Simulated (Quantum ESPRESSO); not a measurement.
# Monolayer T-PbI2, strain +3 %: surface electronic structure, part 3 of 3

Aim: the bands that angle-resolved photoemission would see on monolayer T-PbI2, strain +3 %, and the vacuum level. Spin–orbit coupling is left out of the bands unless a step names it.

Quantum ESPRESSO 7.5; DFT, PBEsol, plane waves, ultrasoft GBRV pseudopotentials, scalar-relativistic.

So far, gap on the k-mesh (eV): step 2 (relaxing the atoms) 2.30.

## Step 5: Bands by layer

The bands are solved at chosen points on the fixed potential, and their plane-wave coefficients give each state's share by layer.

Input file bands.in:

```
&control
  calculation = 'bands'
  prefix = 'pes'
  outdir = './tmp'
  pseudo_dir = './pp'
  verbosity = 'high'
/
&system
  ibrav = 0
  nat = 3
  ntyp = 2
  ecutwfc = 40.0
  ecutrho = 200.0
  occupations = 'smearing'
  nbnd = 23
  smearing = 'fd'
  degauss = 0.00147
/
&electrons
  conv_thr = 1.8e-08
  mixing_beta = 0.3
  electron_maxstep = 120
  mixing_mode = 'local-TF'
  diago_full_acc = .true.
/
ATOMIC_SPECIES
I 126.9045 i_pbesol_v1.uspp.F.UPF
Pb 207.2000 pb_pbesol_v1.uspp.F.UPF
CELL_PARAMETERS angstrom
 4.691650200 0.000000000 0.000000000
 -2.345825100 4.063086370 0.000000000
 0.000000000 0.000000000 18.697811840
ATOMIC_POSITIONS crystal
I 0.333333330 0.666666670 0.593932770
Pb 0.000000000 0.000000000 0.500000000
I 0.666666670 0.333333330 0.406067230
K_POINTS crystal
48
 0.33333333 0.33333333 0.00000000 1
 0.31666667 0.31666667 0.00000000 1
 0.30000000 0.30000000 0.00000000 1
 0.28333333 0.28333333 0.00000000 1
 0.26666667 0.26666667 0.00000000 1
 0.25000000 0.25000000 0.00000000 1
 ! [... 40 more points ...]
 0.36666667 0.26666667 0.00000000 1
 0.35000000 0.30000000 0.00000000 1
```

On the command line:

```
$ OMP_NUM_THREADS=1 mpirun -n 4 pw.x -nk 4 -in bands.in > bands.out
```

Log:

```text
[banner, memory and clock lines left out]
Program PWSCF v.7.5 starts

          URL

     Atomic positions and unit cell read from directory:
     ./tmp/pes.save/

     Message from routine setup:
     using ibrav=0 with symmetry is DISCOURAGED, use correct ibrav instead

     G-vector sticks info

     bravais-lattice index     =            0
     lattice parameter (alat)  =       8.8659  a.u.
     unit-cell volume          =    2405.2990 (a.u.)^3
     number of atoms/cell      =            3
     number of atomic types    =            2
     number of electrons       =        28.00
     number of Kohn-Sham states=           23
     kinetic-energy cutoff     =      40.0000  Ry
     charge density cutoff     =     200.0000  Ry
     Exchange-correlation= SLA  PW   PSX  PSC
                           (   1   4  10   8   0   0   0)

     celldm(1)=   8.865934  celldm(2)=   0.000000  celldm(3)=   0.000000
     celldm(4)=   0.000000  celldm(5)=   0.000000  celldm(6)=   0.000000

     crystal axes: (cart. coord. in units of alat)
               a(1) = (   1.000000   0.000000   0.000000 )
               a(2) = (  -0.500000   0.866025   0.000000 )
               a(3) = (   0.000000   0.000000   3.985338 )

     reciprocal axes: (cart. coord. in units 2 pi/alat)
               b(1) = (  1.000000  0.577351 -0.000000 )
               b(2) = (  0.000000  1.154701  0.000000 )
               b(3) = (  0.000000 -0.000000  0.250920 )

     PseudoPot. # 1 for I  read from file:
     ./pp/i_pbesol_v1.uspp.F.UPF
     Pseudo is Ultrasoft + core correction, Zval =  7.0
     Generated by new atomic code, or converted to UPF format
     Using radial grid of  893 points,  6 beta functions with:
                l(1) =   0
                l(2) =   0
                l(3) =   1
                l(4) =   1
                l(5) =   2
                l(6) =   2
     Q(r) pseudized with  8 coefficients,  rinner =    1.500   1.500   1.500
                                                       1.500   1.500

     PseudoPot. # 2 for Pb read from file:
     ./pp/pb_pbesol_v1.uspp.F.UPF
     Pseudo is Ultrasoft + core correction, Zval = 14.0
     Generated by new atomic code, or converted to UPF format
     Using radial grid of  899 points,  6 beta functions with:
[...]
l(4) =   1
                l(5) =   2
                l(6) =   2
     Q(r) pseudized with  6 coefficients,  rinner =    1.000   1.000   1.000
                                                       1.000   1.000

     atomic species   valence    mass     pseudopotential
     I                 7.00   126.90450     I ( 1.00)
     Pb               14.00   207.20000     Pb( 1.00)

     12 Sym. Ops., with inversion, found

                                    s                        frac. trans.

      isym =  1     identity

 cryst.   s( 1) = (     1          0          0      )
                  (     0          1          0      )
                  (     0          0          1      )

 cart.    s( 1) = (  1.0000000  0.0000000  0.0000000 )
                  (  0.0000000  1.0000000  0.0000000 )
                  (  0.0000000  0.0000000  1.0000000 )

      isym =  2     180 deg rotation - cart. axis [1,0,0]

 cryst.   s( 2) = (     1          0          0      )
                  (    -1         -1          0      )
                  (     0          0         -1      )

 cart.    s( 2) = (  1.0000000  0.0000000  0.0000000 )
[...]
isym =  3     120 deg rotation - cryst. axis [0,0,1]

 cryst.   s( 3) = (     0          1          0      )
[...]
cart.    s( 3) = ( -0.5000000 -0.8660258  0.0000000 )
[...]
isym =  4     120 deg rotation - cryst. axis [0,0,-1]

 cryst.   s( 4) = (    -1         -1          0      )
[...]
cart.    s( 4) = ( -0.5000000  0.8660258  0.0000000 )
[...]
isym =  5     180 deg rotation - cryst. axis [0,1,0]

 cryst.   s( 5) = (    -1         -1          0      )
[...]
k(    1) = (   0.3333333   0.5773505   0.0000000), wk =   0.0416667
        k(    2) = (   0.3166667   0.5484830   0.0000000), wk =   0.0416667
        k(    3) = (   0.3000000   0.5196155   0.0000000), wk =   0.0416667
        k(    4) = (   0.2833333   0.4907480   0.0000000), wk =   0.0416667
        k(    5) = (   0.2666667   0.4618804   0.0000000), wk =   0.0416667
        k(    6) = (   0.2500000   0.4330129   0.0000000), wk =   0.0416667
[...]
cryst. coord.
[...]
k(   46) = (   0.3833333   0.2333333   0.0000000), wk =   0.0416667
        k(   47) = (   0.3666667   0.2666667   0.0000000), wk =   0.0416667
        k(   48) = (   0.3500000   0.3000000   0.0000000), wk =   0.0416667

     Dense  grid:   114735 G-vectors     FFT dimensions: (  40,  40, 160)

     Smooth grid:    82193 G-vectors     FFT dimensions: (  36,  36, 144)

     Dynamical RAM for                 wfc:       3.61 MB

     Dynamical RAM for     wfc (w. buffer):       3.61 MB

     Dynamical RAM for           str. fact:       3.50 MB

     Dynamical RAM for           local pot:       0.00 MB

     Dynamical RAM for          nlocal pot:       8.47 MB

     Dynamical RAM for                qrad:       2.27 MB

     Dynamical RAM for          rho,v,vnew:      11.11 MB

     Dynamical RAM for           G-vectors:       7.19 MB

     Dynamical RAM for          h,s,v(r/c):       0.10 MB

     Dynamical RAM for          <psi|beta>:       0.02 MB

     Dynamical RAM for                 psi:       7.21 MB

     Dynamical RAM for                hpsi:       7.21 MB

     Dynamical RAM for                spsi:       7.21 MB

     Dynamical RAM for      wfcinit/wfcrot:       7.23 MB

     Dynamical RAM for           addusdens:      83.59 MB

     Check: negative core charge=   -0.000004

     The potential is recalculated from file :
     ./tmp/pes.save/charge-density

     negative rho (up, down):  1.770E-02 0.000E+00
     Starting wfcs are   17 randomized atomic wfcs +    6 random wfcs

     Band Structure Calculation
     Davidson diagonalization with overlap

     Computing kpt #:     1  of    12 on this pool

     Computing kpt #:     2  of    12 on this pool

     Computing kpt #:     3  of    12 on this pool

     Computing kpt #:     4  of    12 on this pool

     Computing kpt #:     5  of    12 on this pool

     Computing kpt #:     6  of    12 on this pool

[...]
Computing kpt #:    10  of    12 on this pool
     c_bands:  1 eigenvalues not converged

     Computing kpt #:    11  of    12 on this pool

     Computing kpt #:    12  of    12 on this pool

     ethr =  6.43E-11,  avg # of iterations =108.8

     End of band structure calculation

          k = 0.3333 0.5774 0.0000 ( 10311 PWs)   bands (ev):

   -18.7586 -18.7586 -18.7235 -18.7121 -18.7121 -14.0369 -14.0369 -10.2119
    -5.3650  -5.3650  -5.0151  -3.6890  -3.6890  -2.9586   1.2723   1.2723
     1.5929   4.0417   4.3850   4.3850   4.8928   5.4527   5.4527

          k = 0.3167 0.5485 0.0000 ( 10317 PWs)   bands (ev):

   -18.7611 -18.7559 -18.7236 -18.7131 -18.7110 -14.0561 -14.0214 -10.2083
    -5.3713  -5.3648  -4.9907  -3.7215  -3.6579  -2.9613   1.2247   1.3040
     1.5862   4.0071   4.2717   4.4910   4.8867   5.4422   5.5162

          k = 0.3000 0.5196 0.0000 ( 10311 PWs)   bands (ev):

   -18.7632 -18.7534 -18.7238 -18.7140 -18.7100 -14.0808 -14.0083 -10.1966
    -5.3941  -5.3486  -4.9287  -3.7577  -3.6266  -2.9672   1.1589   1.3267
     1.5638   3.9523   4.1366   4.5403   4.8632   5.4612   5.4669

          k = 0.2833 0.4907 0.0000 ( 10313 PWs)   bands (ev):

[...]
1.5281   3.9050   3.9917   4.5153   4.8071   5.2823   5.5070

          k = 0.2667 0.4619 0.0000 ( 10325 PWs)   bands (ev):

[...]
1.4846   3.8491   3.8726   4.4411   4.7087   5.1189   5.5607

          k = 0.2500 0.4330 0.0000 ( 10305 PWs)   bands (ev):

[...]
1.4384   3.7169   3.8560   4.3378   4.5750   4.9848   5.6180

[...]
k = 0.3833 0.4907 0.0000 ( 10299 PWs)   bands (ev):

[...]
1.6107   3.5961   4.4836   4.6349   4.8689   5.3761   5.5573

          k = 0.3667 0.5196 0.0000 ( 10313 PWs)   bands (ev):

[...]
-5.4351  -5.3130  -4.9286  -3.7389  -3.6416  -2.9780   1.2075   1.2466
     1.5944   3.7924   4.3984   4.5550   4.8748   5.4165   5.5870

          k = 0.3500 0.5485 0.0000 ( 10307 PWs)   bands (ev):

   -18.7613 -18.7558 -18.7236 -18.7131 -18.7110 -14.0542 -14.0229 -10.2088
    -5.3889  -5.3480  -4.9906  -3.7169  -3.6620  -2.9627   1.2380   1.2862
     1.5904   3.9703   4.3416   4.4752   4.8873   5.4321   5.5186

     XML data file, pseudopotentials, collected wavefunctions

                                        0.00s GPU  (    1347 calls)
```

Wall time 1.9 min (4 MPI ranks of Intel Xeon at 2.70GHz, shared host); 7.4 min of CPU time.

A(k,E), total over k along the path and E. Zero: valence-band maximum.

Ten even steps from '0' (0.01 eV⁻¹) to '9' (7.11 eV⁻¹), each cell a mean:
```
000000000122222100000111100000
000000000000000000000000000000
443321000000000000022233322234
222333322100000123321110113322
000001233333333321111111210000
000000001210001211100000000000
000000000001110000000000000000
000000000000000000000000000000
000000000000000000000000000000
000000000000000000000000000000
222222222221112222221110112222
333333445568986544444555544333
000122222443224444322111110000
122222333100000122122333333221
444332100000000000121110112344
000000000000000000000011110000
000000000000000000000000000000
000000000000000000000000000000
000000000000000000000000000000
000000000000000000000000000000
000000000000000000000000000000
000000001111111111000000000000
```
Columns: k along the path (Å⁻¹) from 0 to 2.11; rows upwards: E (eV) from -6.66 to 5.88.

A(k,E), top over k along the path and E. Zero: valence-band maximum.

Ten even steps from '_' (0.00 eV⁻¹) to '@' (2.30 eV⁻¹), each cell a mean:
```
__________________....::::::....__________........__________
____________________________________________________________
::::::::....__________________________......::::::......::::
........::::::....______________..::::....________..::::....
__________........................____..............________
________________......______........________________________
______________________......________________________________
____________________________________________________________
____________________________________________________________
____________________________________________________________
::::::::::::::::::::::......::::::::::::............::::::::
====--------====++****%%@@%%##++==========++++++++==========
______..::::::::::--==--::::--======--::............________
..::::::....::--::..____________..::..::::::::::::--::::::..
--------::::..______________________........______..::------
____________________________________________........________
____________________________________________________________
____________________________________________________________
____________________________________________________________
____________________________________________________________
____________________________________________________________
____________________________________________________________
```
Columns: k along the path (Å⁻¹) from 0 to 2.11; rows upwards: E (eV) from -6.66 to 5.88.

A(k,E), middle over k along the path and E. Zero: valence-band maximum.

Values in eV⁻¹, 12 rows by 16 columns, each cell a mean:
```
0.03 0.03 0.03 0.03 0.03 0.04 0.05 0.05 0.03 0.03 0.06 0.13 0.17 0.11 0.04 0.03
0.72 0.67 0.51 0.37 0.19 0.06 0.04 0.05 0.09 0.40 0.57 0.58 0.59 0.58 0.67 0.72
0.05 0.11 0.27 0.42 0.61 0.72 0.74 0.73 0.69 0.40 0.22 0.18 0.17 0.18 0.10 0.05
0.01 0.01 0.01 0.02 0.04 0.11 0.13 0.13 0.08 0.04 0.02 0.02 0.01 0.01 0.01 0.01
0.01 0.01 0.01 0.01 0.01 0.02 0.02 0.02 0.01 0.01 0.01 0.01 0.01 0.01 0.01 0.01
0.12 0.13 0.14 0.15 0.15 0.15 0.11 0.14 0.15 0.14 0.12 0.08 0.05 0.10 0.13 0.12
0.16 0.15 0.16 0.20 0.24 0.39 0.45 0.42 0.33 0.27 0.22 0.24 0.25 0.20 0.16 0.16
0.32 0.34 0.35 0.31 0.24 0.06 0.02 0.03 0.13 0.23 0.29 0.26 0.27 0.28 0.30 0.32
0.11 0.09 0.05 0.02 0.01 0.01 0.01 0.01 0.01 0.02 0.06 0.13 0.15 0.15 0.14 0.11
0.01 0.01 0.01 0.01 0.01 0.01 0.01 0.01 0.01 0.01 0.01 0.01 0.01 0.01 0.01 0.01
0.00 0.00 0.00 0.01 0.01 0.01 0.01 0.01 0.01 0.01 0.01 0.00 0.00 0.00 0.00 0.00
0.00 0.00 0.01 0.11 0.32 0.39 0.41 0.40 0.37 0.21 0.05 0.00 0.00 0.00 0.00 0.00
```
Columns: k along the path (Å⁻¹) from 0 to 2.11; rows upwards: E (eV) from -6.66 to 5.88.

Peaks of A(k,E) at the labelled points: for each region the eleven nearest the zero at most, each over 6 % of that point's highest, and the highest may be left out; weight and spread sum the levels within three half widths or 0.3 eV, so near peaks share levels. Peaks of the spectral function, the first 40 of 58 rows:

| point | weight on | E (eV) | A (1/eV) | weight near the peak | rms spread of levels (eV) |
| --- | --- | --- | --- | --- | --- |
| K | total | -2.4 | 6.603 | 2 | 0 |
| K | total | -2.06 | 3.713 | 1 | 0 |
| K | total | -0.74 | 6.432 | 2 | 0 |
| K | total | 0 | 3.322 | 1 | 0 |
| K | total | 4.24 | 6.6 | 2 | 0 |
| K | total | 4.54 | 3.762 | 1 | 0 |
| K | top | -2.4 | 1.743 | 0.521 | 0 |
| K | top | -2.06 | 1.228 | 0.341 | 0 |
| K | top | -0.74 | 2.138 | 0.665 | 0 |
| K | top | 0 | 1.179 | 0.356 | 0 |
| K | top | 4.24 | 1.263 | 0.376 | 0 |
| K | top | 4.54 | 0.925 | 0.257 | 0 |
| K | middle | -2.4 | 1.383 | 0.433 | 0 |
| K | middle | -0.74 | 0.577 | 0.178 | 0 |
| K | middle | 0 | 0.425 | 0.129 | 0 |
| K | middle | 4.22 | 2.531 | 0.794 | 0 |
| Γ | total | -6.42 | 3.181 | 1 | 0 |
| Γ | total | -0.88 | 8.746 | 5 | 0.113 |
| Γ | total | -0.66 | 9.233 | 6 | 0.157 |
| Γ | total | 2.3 | 3.266 | 1 | 0 |
| Γ | total | 3.38 | 6.414 | 2 | 0 |
| Γ | total | 5.62 | 3.443 | 1 | 0 |
| Γ | top | -6.42 | 0.392 | 0.123 | 0 |
| Γ | top | -0.88 | 2.848 | 1.684 | 0.115 |
| Γ | top | -0.66 | 3.155 | 1.916 | 0.148 |
| Γ | top | 2.3 | 0.713 | 0.219 | 0 |
| Γ | top | 3.38 | 0.884 | 0.274 | 0 |
| Γ | top | 5.62 | 0.953 | 0.276 | 0 |
| Γ | middle | -6.42 | 1.58 | 0.498 | 0 |
| Γ | middle | -0.88 | 0.843 | 0.406 | 0.105 |
| Γ | middle | -0.46 | 0.824 | 0.319 | 0.089 |
| Γ | middle | 2.3 | 0.415 | 0.122 | 0 |
| Γ | middle | 3.38 | 2.82 | 0.885 | 0 |
| M | total | -2.76 | 3.246 | 1 | 0 |
| M | total | -1.8 | 3.764 | 2 | 0.119 |
| M | total | -1.56 | 3.787 | 2 | 0.119 |
| M | total | -0.64 | 7.284 | 3 | 0.074 |
| M | total | 3.28 | 3.245 | 1 | 0 |
| M | total | 4.26 | 3.423 | 1 | 0 |
| M | total | 4.66 | 3.409 | 1 | 0 |

States with weight above 0.08 nearest the zero at K of the zone, within the window kept, -7.0 to 6.0 eV (levels that the program groups as degenerate share a row):

| E (eV) | weight, total | weight, top | weight, middle |
| --- | --- | --- | --- |
| -2.41 | 2.00 | 0.52 | 0.43 |
| -2.06 | 1.00 | 0.34 | 0.04 |
| -0.73 | 2.00 | 0.67 | 0.18 |
| 0.00 | 1.00 | 0.36 | 0.13 |
| 4.23 | 2.00 | 0.38 | 0.79 |
| 4.55 | 1.00 | 0.26 | 0.09 |

States with weight above 0.08 nearest the zero at Γ of the zone, within the window kept, -7.0 to 6.0 eV (levels that the program groups as degenerate share a row):

| E (eV) | weight, total | weight, top | weight, middle |
| --- | --- | --- | --- |
| -6.42 | 1.00 | 0.12 | 0.50 |
| -0.90 | 2.00 | 0.66 | 0.20 |
| -0.77 | 1.00 | 0.29 | 0.11 |
| -0.64 | 2.00 | 0.73 | 0.10 |
| -0.45 | 1.00 | 0.23 | 0.21 |
| 2.30 | 1.00 | 0.22 | 0.12 |
| 3.38 | 2.00 | 0.27 | 0.89 |
| 5.62 | 1.00 | 0.28 | 0.04 |

States with weight above 0.08 nearest the zero at M of the zone, within the window kept, -7.0 to 6.0 eV (levels that the program groups as degenerate share a row):

| E (eV) | weight, total | weight, top | weight, middle |
| --- | --- | --- | --- |
| -2.75 | 1.00 | 0.28 | 0.17 |
| -1.80 | 1.00 | 0.28 | 0.16 |
| -1.56 | 1.00 | 0.29 | 0.16 |
| -0.66 | 1.00 | 0.30 | 0.12 |
| -0.64 | 1.00 | 0.39 | 0.02 |
| -0.49 | 1.00 | 0.33 | 0.15 |
| 3.28 | 1.00 | 0.22 | 0.17 |
| 4.26 | 1.00 | 0.18 | 0.45 |
| 4.66 | 1.00 | 0.24 | 0.25 |
| 5.85 | 1.00 | 0.29 | 0.19 |

## Step 6: Outcome

```yaml
ionisation_potential: 6.46 eV
electron_affinity_kohn_sham: 4.15 eV
```

**Reading.** The valence top of monolayer T-PbI2, strain +3 % lies 6.46 eV below the vacuum and the lowest empty level 4.15 eV. The gap on the path is indirect, from K to Γ. The strain counts from the parent's lattice, not from this functional's own. Spin–orbit coupling is left out, which matters for the heavy atoms here. The affinity uses the Kohn–Sham gap, which is too small, so the true affinity is lower and the true ionisation potential usually higher.

[Logs are printed without paths, hosts, clocks, repeated set-up lines and the standing remarks that a program may print on its own settings, such as how far it seeks lower states.]

[Hosts, paths, dates, database ids (printed as entryN), source tags and the programs' standing remarks are cut or masked in the printed files.]

[Maps of the electrostatic potential energy from the unnamed code leave out the sawtooth potential of an applied field or a dipole correction, so their vacuum need not be flat; work functions include it.]
